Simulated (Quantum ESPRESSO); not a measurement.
# VSe: which magnetic order is lowest, part 3 of 3

A self-consistent run ends on one state, which hangs on the start. Several orders of VSe are started in Quantum ESPRESSO and their energies compared.

Quantum ESPRESSO 7.5; LDA with U = 3.2 eV on V d (ortho-atomic projectors); plane waves with GBRV 1.5 LDA potentials, no spin-orbit coupling.

So far. Step 7 (Energies of the orders): An order is kept where moments of 0.15 μB or more survive with the typed signs; meshes match where a doubled cell samples the same k points as the first cell.

The database entry behind the starting cell is an old determination (1939), so it need not match the best structure at ambient conditions.

### Step 8. The lowest state again, with its states saved

Contents of pw.in:

```
&CONTROL
  calculation = 'scf'
  prefix = 'pwscf'
  outdir = './tmp'
  pseudo_dir = './pseudo'
  disk_io = 'low'
/
&SYSTEM
  ibrav = 0
  celldm(1) = 8
  nat = 4
  ntyp = 3
  ecutwfc = 24
  ecutrho = 288
  nbnd = 31
  occupations = 'smearing'
  smearing = 'fd'
  degauss = 0.00073499
  nspin = 2
  starting_magnetization(1) = 0.1538
  starting_magnetization(2) = -0.1538
  starting_magnetization(3) = 0
/
&ELECTRONS
  conv_thr = 8d-09
  electron_maxstep = 150
  mixing_beta = 0.3
/
ATOMIC_SPECIES
V1     50.9415 v_lda_v1.4.uspp.F.UPF
V2     50.9415 v_lda_v1.4.uspp.F.UPF
Se     78.9710 se_lda_v1.uspp.F.UPF
CELL_PARAMETERS alat
   0.8461248723012    0.0000000000000    0.0000000000000
  -0.4230624361506    0.7327656341971    0.0000000000000
   0.0000000000000    0.0000000000000    1.4154048673447
ATOMIC_POSITIONS crystal
V1      0.0000000000    0.0000000000    0.0000000000
V2      0.0000000000    0.0000000000    0.5000000000
Se      0.3333333333    0.6666666667    0.2500000000
Se      0.6666666667    0.3333333333    0.7500000000
K_POINTS automatic
8 8 4 0 0 0
HUBBARD {ortho-atomic}
U V1-3d 3.2000
U V2-3d 3.2000
```

Run with:

```console
OMP_NUM_THREADS=1 mpirun -n 2 pw.x -nk 2 -in pw.in > pw.out
```

The log of the run:

```text
     [... lines left out ...]
Program PWSCF v.7.5 starts
     [... lines left out ...]
     number of atoms/cell      =            4
     [... lines left out ...]
     number of electrons       =        38.00
     number of Kohn-Sham states=           31
     kinetic-energy cutoff     =      24.0000  Ry
     charge density cutoff     =     288.0000  Ry
     scf convergence threshold =      8.0E-09
     [... lines left out ...]
     12 Sym. Ops., with inversion, found
     [... lines left out ...]
     number of k points=    35  Fermi-Dirac smearing, width (Ry)=  0.0007
     [... lines left out ...]
     iteration # 12     ecut=    24.00 Ry     beta= 0.30
     [... lines left out ...]
     Magnetic moment per site  (integrated on atomic sphere of radius R)
     atom   1 (R=0.249)  charge= 11.1596  magn=  2.4055
     atom   2 (R=0.249)  charge= 11.1596  magn= -2.4055
     atom   3 (R=0.249)  charge=  4.0814  magn= -0.0000
     atom   4 (R=0.249)  charge=  4.0814  magn= -0.0000
     [... lines left out ...]
     Tr[ns(  1)] (up, down, total) =   3.39179  0.51100  3.90279
     [... lines left out ...]
     Tr[ns(  2)] (up, down, total) =   0.51100  3.39179  3.90279
     [... lines left out ...]
     the Fermi energy is    12.5083 ev
!    total energy              =    -376.16506542 Ry
     estimated scf accuracy    <          3.7E-09 Ry
     smearing contrib. (-TS)   =       0.00000000 Ry
     [... lines left out ...]
     total magnetization       =    -0.00 Bohr mag/cell
     absolute magnetization    =     5.80 Bohr mag/cell
     convergence has been achieved in  12 iterations
```

Wall time 22 s (2 MPI ranks of Intel Xeon Platinum 8488C (Sapphire Rapids), shared host); peak memory 0.31 GiB.

Read from the output:

```
smearing term TS       : 0 eV
magnetization          : 0 μB
absolute magnetization : 5.802 μB
final state            : antiferromagnetic
largest moment         : 2.405 μB
```

### Step 9. Löwdin moments

projwfc.x projects the saved states on orthogonalised atomic orbitals of the pseudopotential files.

The log of the run:

```text
[banner, memory and clock lines left out]
Program PROJWFC v.7.5 starts

     [... lines left out ...]
     IMPORTANT: XC functional enforced from input :
     Exchange-correlation= PZ
                           (   1   1   0   0   0   0   0)
     Any further DFT definition will be discarded
     Please, verify this is what you really want

     G-vector sticks info

     Check: negative core charge=   -0.000001

     negative rho (up, down):  2.206E-03 2.206E-03

     Gaussian broadening (read from input): ngauss,degauss=   0    0.010000

     Calling projwave ....

  Problem Sizes
  natomwfc =           28
  nbnd     =           31
  nkstot   =           70
  npwx     =          906
  nkb      =           72

     Atomic states used for projection
     (read from pseudopotential files):

     state #   1: atom   1 (V1 ), wfc  1 (l=0 m= 1)
     state #   2: atom   1 (V1 ), wfc  2 (l=1 m= 1)
     state #   3: atom   1 (V1 ), wfc  2 (l=1 m= 2)
     state #   4: atom   1 (V1 ), wfc  2 (l=1 m= 3)
     state #   5: atom   1 (V1 ), wfc  3 (l=0 m= 1)
     state #   6: atom   1 (V1 ), wfc  4 (l=2 m= 1)
     state #   7: atom   1 (V1 ), wfc  4 (l=2 m= 2)
     state #   8: atom   1 (V1 ), wfc  4 (l=2 m= 3)
     state #   9: atom   1 (V1 ), wfc  4 (l=2 m= 4)
     state #  10: atom   1 (V1 ), wfc  4 (l=2 m= 5)
     state #  11: atom   2 (V2 ), wfc  1 (l=0 m= 1)
     state #  12: atom   2 (V2 ), wfc  2 (l=1 m= 1)
     state #  13: atom   2 (V2 ), wfc  2 (l=1 m= 2)
     state #  14: atom   2 (V2 ), wfc  2 (l=1 m= 3)
     state #  15: atom   2 (V2 ), wfc  3 (l=0 m= 1)
     state #  16: atom   2 (V2 ), wfc  4 (l=2 m= 1)
     state #  17: atom   2 (V2 ), wfc  4 (l=2 m= 2)
     state #  18: atom   2 (V2 ), wfc  4 (l=2 m= 3)
     state #  19: atom   2 (V2 ), wfc  4 (l=2 m= 4)
     state #  20: atom   2 (V2 ), wfc  4 (l=2 m= 5)
     state #  21: atom   3 (Se ), wfc  1 (l=0 m= 1)
     state #  22: atom   3 (Se ), wfc  2 (l=1 m= 1)
     state #  23: atom   3 (Se ), wfc  2 (l=1 m= 2)
     state #  24: atom   3 (Se ), wfc  2 (l=1 m= 3)
     state #  25: atom   4 (Se ), wfc  1 (l=0 m= 1)
     state #  26: atom   4 (Se ), wfc  2 (l=1 m= 1)
     state #  27: atom   4 (Se ), wfc  2 (l=1 m= 2)
     state #  28: atom   4 (Se ), wfc  2 (l=1 m= 3)

 [... projections of the bands left out ...]

Lowdin Charges:

     Atom #   1: total charge =  12.3927, s =  2.4934, p =  5.9965, d =  3.9028,
                 spin up      =   7.6509, s =  1.2606,
                 spin up      =   7.6509, p =  2.9985, pz=  0.9994, px=  0.9995, py=  0.9995,
                 spin up      =   7.6509, d =  3.3918, dz2=  0.9412, dxz=  0.4653, dyz=  0.4653, dx2-y2=  0.7600, dxy=  0.7600,
                 spin down    =   4.7418, s =  1.2328,
                 spin down    =   4.7418, p =  2.9980, pz=  0.9994, px=  0.9993, py=  0.9993,
                 spin down    =   4.7418, d =  0.5110, dz2=  0.0876, dxz=  0.1291, dyz=  0.1291, dx2-y2=  0.0826, dxy=  0.0826,
                 polarization =   2.9091, s =  0.0279, p =  0.0005, d =  2.8808,
     Atom #   2: total charge =  12.3927, s =  2.4934, p =  5.9965, d =  3.9028,
                 spin up      =   4.7418, s =  1.2328,
                 spin up      =   4.7418, p =  2.9980, pz=  0.9994, px=  0.9993, py=  0.9993,
                 spin up      =   4.7418, d =  0.5110, dz2=  0.0876, dxz=  0.1291, dyz=  0.1291, dx2-y2=  0.0826, dxy=  0.0826,
                 spin down    =   7.6509, s =  1.2606,
                 spin down    =   7.6509, p =  2.9985, pz=  0.9994, px=  0.9995, py=  0.9995,
                 spin down    =   7.6509, d =  3.3918, dz2=  0.9412, dxz=  0.4653, dyz=  0.4653, dx2-y2=  0.7600, dxy=  0.7600,
                 polarization =  -2.9091, s = -0.0279, p = -0.0005, d = -2.8808,
     Atom #   3: total charge =   6.5049, s =  1.7256, p =  4.7793, d =  0.0000,
                 spin up      =   3.2525, s =  0.8628,
                 spin up      =   3.2525, p =  2.3896, pz=  0.7974, px=  0.7961, py=  0.7961,
                 spin up      =   3.2525, d =  0.0000, dz2=  0.0000, dxz=  0.0000, dyz=  0.0000, dx2-y2=  0.0000, dxy=  0.0000,
                 spin down    =   3.2525, s =  0.8628,
                 spin down    =   3.2525, p =  2.3896, pz=  0.7974, px=  0.7961, py=  0.7961,
                 spin down    =   3.2525, d =  0.0000, dz2=  0.0000, dxz=  0.0000, dyz=  0.0000, dx2-y2=  0.0000, dxy=  0.0000,
                 polarization =  -0.0000, s = -0.0000, p = -0.0000, d =  0.0000,
     Atom #   4: total charge =   6.5049, s =  1.7256, p =  4.7793, d =  0.0000,
                 spin up      =   3.2525, s =  0.8628,
                 spin up      =   3.2525, p =  2.3896, pz=  0.7974, px=  0.7961, py=  0.7961,
                 spin up      =   3.2525, d =  0.0000, dz2=  0.0000, dxz=  0.0000, dyz=  0.0000, dx2-y2=  0.0000, dxy=  0.0000,
                 spin down    =   3.2525, s =  0.8628,
                 spin down    =   3.2525, p =  2.3896, pz=  0.7974, px=  0.7961, py=  0.7961,
                 spin down    =   3.2525, d =  0.0000, dz2=  0.0000, dxz=  0.0000, dyz=  0.0000, dx2-y2=  0.0000, dxy=  0.0000,
                 polarization =  -0.0000, s = -0.0000, p = -0.0000, d =  0.0000,
     Spilling Parameter:   0.0054
```

The job ended after 2.2 s (2 MPI ranks; peak memory 0.14 GiB).

```tsv
atom	moment in the sphere (μB)	Löwdin moment (μB)	Löwdin charge (e)
V1	2.405	2.909	12.393
V2	-2.405	-2.909	12.393
Se3	0.000	0.000	6.505
Se4	0.000	0.000	6.505
```

### Step 10. Occupations of the corrected shells in the lowest state

Occupations of the Hubbard shells:

```tsv
block	type	shell	spin	electrons	occupation numbers
1	V1	3d	up	3.392	0.252 0.252 0.941 0.973 0.973
1	V1	3d	down	0.511	0.042 0.042 0.088 0.170 0.170
2	V2	3d	up	0.511	0.042 0.042 0.088 0.170 0.170
2	V2	3d	down	3.392	0.252 0.252 0.941 0.973 0.973
```

### Step 11. What came out

```yaml
lowest_state_found: antiferromagnetic (from antiferro +-)
largest_site_moment: 2.41 μB
next_state_with_moments: antiferromagnetic, 50.2 meV a seeded atom higher
state_without_moments_under_the_same_u: 1628 meV a seeded atom higher
```

Under a U the spinless run pays the Hubbard penalty of a partly filled shell, so its energy overstates what forming the moments gains. The largest moment reads 2.41 μB in the sphere and 2.91 μB by Löwdin projection; a site moment hangs on how space is shared out. Only these 5 starts were compared; other wavevectors, canted and longer-period orders were not. The cutoff lies under the 40 Ry that these files are usually run at.

[Logs and program files are shortened in this print: banners, set-up blocks, solver, clock and traceback lines can be left out without a mark of their own.]

[Logs are printed without paths, hosts, clocks, repeated set-up lines and the standing remarks that a program may print on its own settings, such as how far it seeks lower states.]

[Hosts, paths, dates, database ids (printed as entryN), source tags and the programs' standing remarks are cut or masked in the printed files.]

[Where a cell is said to come from a database of computed structures, the database is the Materials Project.]
